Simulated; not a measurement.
**Charge state +1 of Sc_Mg in MgO (Fm-3m)**

One charge state (+1) of a substitutional impurity in MgO (Fm-3m), run in a cell of 54 host atoms with 1 Mg taken out and 1 Sc put in.

Program: an electronic-structure code. Level of theory: plane-wave PAW DFT, r2SCAN; relaxation and single points of a defect supercell at fixed charge in a uniform background. Results are calculated unless marked as measured.

## 1. Starting point

The cell holds 54 atoms: 26 Mg, 27 O and 1 Sc. Its edges and angles: a = 8.925 Å, b = 8.925 Å, c = 8.925 Å, α = 60.0°, β = 60.0°, γ = 60.0°. It derives from MgO (space group Fm-3m). Nearest the centre at fractional (0.667, 0.667, 0.333): Sc51 at 0.00 Å, O28 at 2.10 Å, O44 at 2.10 Å, O32 at 2.10 Å, O34 at 2.10 Å, O46 at 2.10 Å, O50 at 2.10 Å, Mg9 at 2.98 Å. The cell carries charge +1.

The host's dielectric constants go in as inputs: 3.24 for the electrons alone, 10.37 with the ions, from a response run on this crystal (DFPT, PBEsol) at that run's own cell.

The cell's shortest repeat is 8.9 Å.

## 2. Relaxation, r2SCAN

Random displacements of about 0.05 Å break the site symmetry at the start, so that the relaxation can reach a distorted minimum if there is one. Forces are taken at one point at (¼, ¼, ¼). The cell holds 1 electron fewer than the neutral one, with a uniform background that keeps it neutral on the whole.

The input, qp1.relax/input.yaml:

```yaml
crystal:
  lattice:
    - [0.0, 6.31124291, 6.31124291]
    - [6.31124291, 0.0, 6.31124291]
    - [6.31124291, 6.31124291, 0.0]
  atoms:
    - { symbol: Mg, position: [0.0, 0.0, 0.0] }
    - { symbol: O, position: [0.16666667, 0.16666667, 0.16666667] }
    - { symbol: Mg, position: [0.0, 0.0, 0.33333333] }
    - { symbol: O, position: [0.16666667, 0.16666667, 0.5] }
    - { symbol: Mg, position: [0.0, 0.0, 0.66666667] }
    - { symbol: O, position: [0.16666667, 0.16666667, 0.83333333] }
    - { symbol: Mg, position: [0.0, 0.33333333, 0.0] }
    - { symbol: O, position: [0.16666667, 0.5, 0.16666667] }
    - { symbol: Mg, position: [0.0, 0.33333333, 0.33333333] }
    - { symbol: O, position: [0.16666667, 0.5, 0.5] }
    - { symbol: Mg, position: [0.0, 0.33333333, 0.66666667] }
    - { symbol: O, position: [0.16666667, 0.5, 0.83333333] }
    - { symbol: Mg, position: [0.0, 0.66666667, 0.0] }
    - { symbol: O, position: [0.16666667, 0.83333333, 0.16666667] }
    - { symbol: Mg, position: [0.0, 0.66666667, 0.33333333] }
    - { symbol: O, position: [0.16666667, 0.83333333, 0.5] }
    - { symbol: Mg, position: [0.0, 0.66666667, 0.66666667] }
    - { symbol: O, position: [0.16666667, 0.83333333, 0.83333333] }
    - { symbol: Mg, position: [0.33333333, 0.0, 0.0] }
    - { symbol: O, position: [0.5, 0.16666667, 0.16666667] }
    - { symbol: Mg, position: [0.33333333, 0.0, 0.33333333] }
    - { symbol: O, position: [0.5, 0.16666667, 0.5] }
    - { symbol: Mg, position: [0.33333333, 0.0, 0.66666667] }
    - { symbol: O, position: [0.5, 0.16666667, 0.83333333] }
    - { symbol: Mg, position: [0.33333333, 0.33333333, 0.0] }
    - { symbol: O, position: [0.5, 0.5, 0.16666667] }
    - { symbol: Mg, position: [0.33333333, 0.33333333, 0.33333333] }
    - { symbol: O, position: [0.5, 0.5, 0.5] }
    - { symbol: Mg, position: [0.33333333, 0.33333333, 0.66666667] }
    - { symbol: O, position: [0.5, 0.5, 0.83333333] }
    - { symbol: Mg, position: [0.33333333, 0.66666667, 0.0] }
    - { symbol: O, position: [0.5, 0.83333333, 0.16666667] }
    - { symbol: Mg, position: [0.33333333, 0.66666667, 0.33333333] }
    - { symbol: O, position: [0.5, 0.83333333, 0.5] }
    - { symbol: Mg, position: [0.33333333, 0.66666667, 0.66666667] }
    - { symbol: O, position: [0.5, 0.83333333, 0.83333333] }
    - { symbol: Mg, position: [0.66666667, 0.0, 0.0] }
    - { symbol: O, position: [0.83333333, 0.16666667, 0.16666667] }
    - { symbol: Mg, position: [0.66666667, 0.0, 0.33333333] }
    - { symbol: O, position: [0.83333333, 0.16666667, 0.5] }
    - { symbol: Mg, position: [0.66666667, 0.0, 0.66666667] }
    - { symbol: O, position: [0.83333333, 0.16666667, 0.83333333] }
    - { symbol: Mg, position: [0.66666667, 0.33333333, 0.0] }
    - { symbol: O, position: [0.83333333, 0.5, 0.16666667] }
    - { symbol: Mg, position: [0.66666667, 0.33333333, 0.33333333] }
    - { symbol: O, position: [0.83333333, 0.5, 0.5] }
    - { symbol: Mg, position: [0.66666667, 0.33333333, 0.66666667] }
    - { symbol: O, position: [0.83333333, 0.5, 0.83333333] }
    - { symbol: Mg, position: [0.66666667, 0.66666667, 0.0] }
    - { symbol: O, position: [0.83333333, 0.83333333, 0.16666667] }
    - { symbol: Sc, position: [0.66666667, 0.66666667, 0.33333333] }
    - { symbol: O, position: [0.83333333, 0.83333333, 0.5] }
    - { symbol: Mg, position: [0.66666667, 0.66666667, 0.66666667] }
    - { symbol: O, position: [0.83333333, 0.83333333, 0.83333333] }
  host:
    repeats: [3, 3, 3]
    atoms:
      - { symbol: Mg, position: [0.0, 0.0, 0.0] }
      - { symbol: O, position: [0.5, 0.5, 0.5] }
total_charge: 1
basis:
  ecutwfc: 500
  xc_grid: 2
hamiltonian:
  xc: r2scan
  pseudopotentials: { kind: paw, paw: { folder: soft_1 } }
kpoints:
  mp_grid: { grid: [1, 1, 1], shift: [0.25, 0.25, 0.25] }
scf:
  occupations: { method: fixed }
  max_iter: 60
output:
  forces: true
  charged_corrections:
    epsilon: 3.24
    static_epsilon: 10.37
    defect_position: [0.666667, 0.666667, 0.333333]
relax:
  f_tol: 0.02
  max_steps: 80
  random_displacement: { amplitude: 0.05, seed: 3511 }
checkpoint:
  write: "../qp1.relax.run"
  compress: false
  write_wavefunctions: true
  write_every: 100000
```

On the command line:

```sh
$ dft run input.yaml --threads 4 --pin off --max-ram 7536MiB --backend cpu --events-out ev --progress --plain --runs-dir out
```

Numbers of over 12 decimals in the logs are rounded to 6 here.

The log of the run:

```text
[... repeated set-up lines and file paths are left out, and long positions are rounded to six places ...]
Engine: dft, aarch64-unknown-linux-gnu
Pseudopotentials: kind: paw
Pseudopotential: Mg, paw, valence charge 10, recommended cutoff 500 eV (meta_gga), soft_1/Mg.paw
Pseudopotential: O, paw, valence charge 6, recommended cutoff 500 eV (meta_gga), soft_1/O.paw
Pseudopotential: Sc, paw, valence charge 11, recommended cutoff 500 eV (meta_gga), soft_1/Sc.paw
Functional definition: r2SCAN
  parameter k0 = 0.174
  parameter k1 = 0.065
  parameter a1 = 4.9479
  exchange = r2scan_x(k0 = k0, k1 = k1, a1 = a1)
  correlation = r2scan_c
Crystal: 54 atoms, lattice volume = 502.776 Å³
Basis set: ecut = 500 eV, 12675 PW (Γ), exchange–correlation on 144×144×144 points (8 copies of the dense FFT grid, shifted against one another)
Bands: 270, of which v1, the nominal top of the filled ones, is band 216 counted from 1 (215 counted from 0)
Symmetry: 1 space group operations
k-points: 1
Non-local potential: Mg, projectors of the file, l = 0: 3, l = 1: 2, l = 2: 1
Non-local potential: O, projectors of the file, l = 0: 2, l = 1: 2, l = 2: 1
Non-local potential: Sc, projectors of the file, l = 0: 3, l = 1: 2, l = 2: 3, l = 3: 1
PAW form: soft (Blöchl's): semilocal exchange-correlation on the pseudo side does not see the compensation charge
PAW frozen core: Mg, regenerated for the run's functional (the file was generated under x = pbe(κ = 0.804, μ = 0.219515), c = pbe(β = 0.066725))
PAW frozen core: O, regenerated for the run's functional (the file was generated under x = pbe(κ = 0.804, μ = 0.219515), c = pbe(β = 0.066725))
PAW frozen core: Sc, regenerated for the run's functional (the file was generated under x = pbe(κ = 0.804, μ = 0.219515), c = pbe(β = 0.066725))
PAW one-centre angular grid: Mg, 302 points (default); XC on 224 Gauss nodes
PAW one-centre angular grid: O, 302 points (default); XC on 160 Gauss nodes
PAW one-centre angular grid: Sc, 590 points (default); XC on 224 Gauss nodes
Initial density: superposition of atomic densities (chi_scale 0.1, normalization cell, long waves kept (reshape's long-wave potential 0.05 eV rms))
Initial wavefunctions: pseudopotential atomic-orbital guess
Functional: x = r2scan, c = r2scan; τ floored in thin density (d = 2e-4 eV/Å³)
SCF iter   1: F=—  HF=-67668.218898 eV  |F-HF|=—  |Δ(HF+E_count)|=         —  Δρ=8.35e-2  dr2=1.92e1  dr2_τ=1.94e0  ethr=3.10e-3  ⟨swp⟩=5.0  Hψ=756  notcnv=0  defer=50
preconditioner: auto → Resta (q_TF=auto, 2.660 Å⁻¹)  ε∞=3.2  [insulator: Δε(μ)=4.683 eV  Ē_g=16.583 eV  n_scr=168 (ndim 8)  ℏωp=24.3 eV  f_vac=0.000  ε∞_Penn≈3.2]
SCF iter   2: F=—  HF=-67674.862271 eV  |F-HF|=—  |Δ(HF+E_count)|=    6.64e0  Δρ=4.25e-2  dr2=5.63e0  dr2_τ=2.67e-1  ethr=3.10e-3  ⟨swp⟩=2.0  Hψ=481  notcnv=0  defer=50
SCF iter   3: F=—  HF=-67678.784914 eV  |F-HF|=—  |Δ(HF+E_count)|=    3.92e0  Δρ=1.01e-2  dr2=3.04e-1  dr2_τ=3.71e-2  ethr=1.30e-3  ⟨swp⟩=2.0  Hψ=413  notcnv=0  defer=50
SCF iter   4: F=—  HF=-67678.989732 eV  |F-HF|=—  |Δ(HF+E_count)|=   2.05e-1  Δρ=4.35e-3  dr2=7.69e-2  dr2_τ=1.02e-2  ethr=7.03e-5  ⟨swp⟩=3.0  Hψ=415  notcnv=0  defer=52
SCF iter   5: F=—  HF=-67678.979268 eV  |F-HF|=—  |Δ(HF+E_count)|=   1.05e-2  Δρ=8.96e-4  dr2=2.02e-3  dr2_τ=1.98e-4  ethr=1.78e-5  ⟨swp⟩=3.0  Hψ=336  notcnv=0  defer=52
SCF iter   6: F=—  HF=-67678.983231 eV  |F-HF|=—  |Δ(HF+E_count)|=   3.96e-3  Δρ=2.70e-4  dr2=2.40e-4  dr2_τ=3.06e-5  ethr=4.69e-7  ⟨swp⟩=2.0  Hψ=380  notcnv=0  defer=52
SCF iter   7: F=-67678.983274 eV  HF=-67678.983271 eV  |F-HF|=3.81e-6  |Δ(HF+E_count)|=   3.97e-5  Δρ=5.81e-5  dr2=9.41e-6  dr2_τ=1.31e-6  ethr=2.31e-9  ⟨swp⟩=3.0  Hψ=980  notcnv=0
SCF 1 converged in 7 iterations: F = -67678.983274 eV  dr2 = 9.41e-6
  greatest PAW one-centre occupation: 1.000 electrons in one spin orbital (limit 2), on the Mg atom at site 28 (counted from 0), in its partial waves of l = 0
relax step   1: F+E_penalty+E_count = -67678.98327445 eV  Δ(F+E_penalty+E_count) = +0.000e0 eV  max|allowed force component| = 1.407e0 eV/Å  Δτ_max = 0.0000 Å  (7 SCF iters, dr2 threshold 1.00e-5 eV, accepted)
[... the SCF cycles and remarks between the steps are left out from here to the last step ...]
relax step   2: F+E_penalty+E_count = -67679.84689785 eV  Δ(F+E_penalty+E_count) = -8.636e-1 eV  max|allowed force component| = 6.882e-1 eV/Å  Δτ_max = 0.0582 Å  (6 SCF iters, dr2 threshold 1.00e-4 eV, accepted)
relax step   3: F+E_penalty+E_count = -67680.14229167 eV  Δ(F+E_penalty+E_count) = -2.954e-1 eV  max|allowed force component| = 5.340e-2 eV/Å  Δτ_max = 0.0603 Å  (6 SCF iters, dr2 threshold 2.96e-5 eV, accepted)
relax step   4: F+E_penalty+E_count = -67680.13935243 eV  Δ(F+E_penalty+E_count) = +2.939e-3 eV  max|allowed force component| = 7.044e-2 eV/Å  Δτ_max = 0.0141 Å  (7 SCF iters, rejected (line search))
relax step   5: F+E_penalty+E_count = -67680.14272797 eV  Δ(F+E_penalty+E_count) = -4.363e-4 eV  max|allowed force component| = 3.413e-2 eV/Å  Δτ_max = 0.0044 Å  (6 SCF iters, accepted)
SCF iter   1: F=—  HF=-67680.142377 eV  |F-HF|=—  |Δ(HF+E_count)|=         —  Δρ=1.23e-4  dr2=6.26e-5  dr2_τ=3.54e-4  ethr=7.77e-8  ⟨swp⟩=4.0  Hψ=559  notcnv=0  defer=51
SCF iter   2: F=—  HF=-67680.142958 eV  |F-HF|=—  |Δ(HF+E_count)|=   5.82e-4  Δρ=6.65e-5  dr2=1.26e-5  dr2_τ=1.06e-6  ethr=1.45e-8  ⟨swp⟩=2.0  Hψ=461  notcnv=0  defer=50
SCF iter   3: F=—  HF=-67680.142962 eV  |F-HF|=—  |Δ(HF+E_count)|=   4.18e-6  Δρ=1.48e-5  dr2=6.36e-7  dr2_τ=1.08e-7  ethr=2.91e-9  ⟨swp⟩=2.0  Hψ=436  notcnv=0  defer=50
SCF iter   4: F=-67680.142963 eV  HF=-67680.142963 eV  |F-HF|=4.98e-9  |Δ(HF+E_count)|=   4.35e-7  Δρ=4.50e-6  dr2=6.20e-8  dr2_τ=9.13e-9  ethr=2.31e-11  ⟨swp⟩=4.0  Hψ=814  notcnv=0
SCF 6 converged in 4 iterations: F = -67680.142963 eV  dr2 = 6.20e-8
relax step   6: F+E_penalty+E_count = -67680.14296277 eV  Δ(F+E_penalty+E_count) = -2.348e-4 eV  max|allowed force component| = 7.314e-4 eV/Å  Δτ_max = 0.0012 Å  (4 SCF iters, accepted)
NSCF: frozen V_eff on 1 k-points
the band table was solved once a step of the walk had ended and its energy, with any forces and stress, was formed, with the checks that follow a solve (1113 applications of the Hamiltonian). They found nothing against the state; [...]
iter 1 solved again at ethr=1.46e-11 eV; its pass at ethr=3.10e-3 eV (dr2=6.29e-8 eV) is discarded
SCF iter   1: F=—  HF=-67680.142963 eV  |F-HF|=—  |Δ(HF+E_count)|=         —  Δρ=4.50e-6  dr2=6.19e-8  dr2_τ=9.13e-9  ethr=1.46e-11  ⟨swp⟩=1.0  Hψ=751  notcnv=0
SCF iter   2: F=-67680.142963 eV  HF=-67680.142963 eV  |F-HF|=8.88e-9  |Δ(HF+E_count)|=   1.30e-8  Δρ=2.13e-6  dr2=1.41e-8  dr2_τ=1.23e-9  ethr=1.43e-11  ⟨swp⟩=3.0  Hψ=601  notcnv=0
SCF 7 converged in 2 iterations: F = -67680.142963 eV  dr2 = 1.41e-8
NSCF: frozen V_eff on 1 k-points
the band table was solved once a step of the walk had ended and its energy, with any forces and stress, was formed, with the checks that follow a solve (792 applications of the Hamiltonian). They found nothing against the state; [...]
SCF converged after 2 iterations
Free energy (F): -67680.142963 eV
Harris-Foulkes:  -67680.142963 eV  (|F-HF|=8.88e-9)
Internal energy: -67680.142963 eV  (E = F + TS)
E sigma→0 (E₀):  -67680.142963 eV
Fermi energy:    7.866715 eV
--- Per-component energies (eV) ---
  E_band       = -8204.571191
  E_kinetic    = 6732.758876
  E_local      = -44836.679555  (includes V_loc(G=0)·N_el)
  E_nonlocal   = 6602.085860
  E_hartree    = 14930.012694
  E_xc         = -2714.815486
  E_vxc        = -3907.182092  (∫ρ·V_xc dr)
  E_paw        = -13362.855676  (= ΣΔE_a)
  E_vpaw       = -2905.060174  (= ΣTr[D̂ρ^β])
  E_aug_tail   = 0.007819  (compensation charges beyond the density's cutoff)
  E_vtau       = 249.473991  (kinetic-family band-sum trace: ∫τ·v_τ [+ j·A + Jᵃ·Aᵃ] dr)
  E_ewald      = -35028.875182
  E_core_change = -1.782311  (= ΣΔE_core)
  E_smearing   = -0.000000  (= −TS)
  E_closure    = 0.000000  (closes the sum)
  E_deformation_potential = 18.673263  (in the stress; not in F)
  Σ components = -67680.142963   (vs F -67680.142963, Δ=0.00e0)
--- Forces (eV/Å), atoms counted from 1 ---
  atom   1  Mg     0.00022639     0.00039704    -0.00038205
  atom   2  O      0.00025387     0.00023161    -0.00017381
  [... 25 atoms left out ...]
  atom  28  O      0.00042451     0.00037410    -0.00070205
  [... 3 atoms left out ...]
  atom  32  O      0.00016105    -0.00037138    -0.00016346
  [... 1 atom left out ...]
  atom  34  O      0.00063319     0.00043037    -0.00025792
  atom  35  Mg     0.00007917     0.00024843     0.00037343
  [... 8 atoms left out ...]
  atom  44  O     -0.00015381     0.00006254    -0.00006219
  [... 1 atom left out ...]
  atom  46  O      0.00044230     0.00059947    -0.00016829
  atom  47  Mg     0.00041420    -0.00029852     0.00044223
  [... 2 atoms left out ...]
  atom  50  O      0.00021157     0.00017339     0.00001238
  atom  51  Sc     0.00049258     0.00039665     0.00050382
  [... 1 atom left out ...]
  atom  53  Mg    -0.00003345    -0.00017944     0.00000930
  [... 1 atom left out ...]
  max |Σ_I F_I| component: 1.96e-2 eV/Å
--- Charged-cell corrections in eV (Makov–Payne, q = +1.000 e, ε = 10.370) ---
  F (periodic)     = -67680.142963  (uncorrected; the corrections below are reported, never added to it)
  E_corr1          = +0.252188  (monopole, q²α_M/2εL)
  F Makov-Payne    = -67679.890775  (F + E_corr1; no measured alignment; for a localised charge, not one spread in a band: unchecked)
  no potential alignment in this run, which stands beside a crystal: run the host's input off dft write-host-input, and read the two finished runs by dft place-levels (neither reads a slab, a wire or a sheet, whose cell leaves a vacuum)
--- Band table (eV) ---
  k-point 0: bands = ["-66.9907", "-66.9890", "-66.9889", "-66.9887", [... 262 left out ...] "21.2544", "21.3062", "21.3062", "21.3760"]
--- Relaxed structure (6 steps of the walk, 5 accepted, 0 SCFs on fresh bases) ---
  F+E_penalty+E_count = -67680.14296277 eV   max|allowed force component| = 7.314e-4 eV/Å
  atoms:
    - { symbol: Mg, position: [0.001038, 0.001255, -0.000500] }
    - { symbol: O, position: [0.166518, 0.166726, 0.166985] }
    [... 25 atoms left out ...]
    - { symbol: O, position: [0.500416, 0.500627, 0.500409] }
    [... 3 atoms left out ...]
    - { symbol: O, position: [0.500412, 0.833129, 0.167911] }
    [... 1 atom left out ...]
    - { symbol: O, position: [0.500138, 0.832840, 0.500125] }
    - { symbol: Mg, position: [0.328810, 0.666722, 0.671749] }
    [... 8 atoms left out ...]
    - { symbol: O, position: [0.832920, 0.500620, 0.167909] }
    [... 1 atom left out ...]
    - { symbol: O, position: [0.832629, 0.500348, 0.500126] }
    - { symbol: Mg, position: [0.666514, 0.329017, 0.671754] }
    [... 2 atoms left out ...]
    - { symbol: O, position: [0.832633, 0.832845, 0.167632] }
    - { symbol: Sc, position: [0.666524, 0.666730, 0.334007] }
    [... 1 atom left out ...]
    - { symbol: Mg, position: [0.666490, 0.666696, 0.671802] }
    [... 1 atom left out ...]
```

The job ended after 71 s (4 threads of Arm Neoverse V1, shared host; peak memory 1.5 GiB; 4.5 min of CPU time).

The steps of the relaxation:

| step | energy less that of the first step (eV) | largest force component (eV/Å) |
| --- | --- | --- |
| 1 | 0.0000 | 1.4068 |
| 2 | -0.8636 | 0.6882 |
| 3 | -1.1590 | 0.0534 |
| 4 | -1.1561 | 0.0704 |
| 5 | -1.1595 | 0.0341 |
| 6 | -1.1597 | 0.0007 |

Relaxation step 4 was tried and not accepted.

The atoms that moved most (Å, from the sites as typed, ahead of the random displacement, the mean shift of all atoms taken out):

```
atom      dx      dy      dz  length
Mg49  -0.028  -0.028   0.000   0.040
Mg33   0.001  -0.028  -0.028   0.040
Mg45  -0.028   0.000  -0.028   0.040
Mg15   0.000   0.028   0.028   0.039
Mg39   0.028   0.000   0.028   0.039
Mg53   0.028   0.028   0.000   0.039
Mg13  -0.028   0.000   0.028   0.039
Mg37   0.000  -0.028   0.028   0.039
```

The largest force component ends at 0.0007 eV/Å, within the tolerance of 0.02 eV/Å. The energy fell by 1.16 eV, counted from the randomly displaced start.

Neighbours of Sc51 at the end:

```csv
atom,distance (Å)
O32,2.097
O44,2.097
O28,2.097
O50,2.097
O46,2.097
O34,2.097
Mg13,3.014
Mg21,3.014
Mg9,3.014
Mg35,3.014
Mg37,3.014
Mg47,3.014
Mg45,3.015
Mg49,3.015
Mg33,3.015
Mg15,3.015
```

(Continued in part 2 of 2.)

[Logs are printed without paths, hosts, clocks, repeated set-up lines and the standing remarks that a program may print on its own settings, such as how far it seeks lower states.]

[Hosts, paths, dates, database ids (printed as entryN), source tags and the programs' standing remarks are cut or masked in the printed files.]

[A defect's name tells the site on which it was built; relaxed atoms can leave that site.]

[For some hosts the program warned that the k-mesh of the response run may be too coarse for force constants and the static dielectric constant; such warnings are not shown here.]
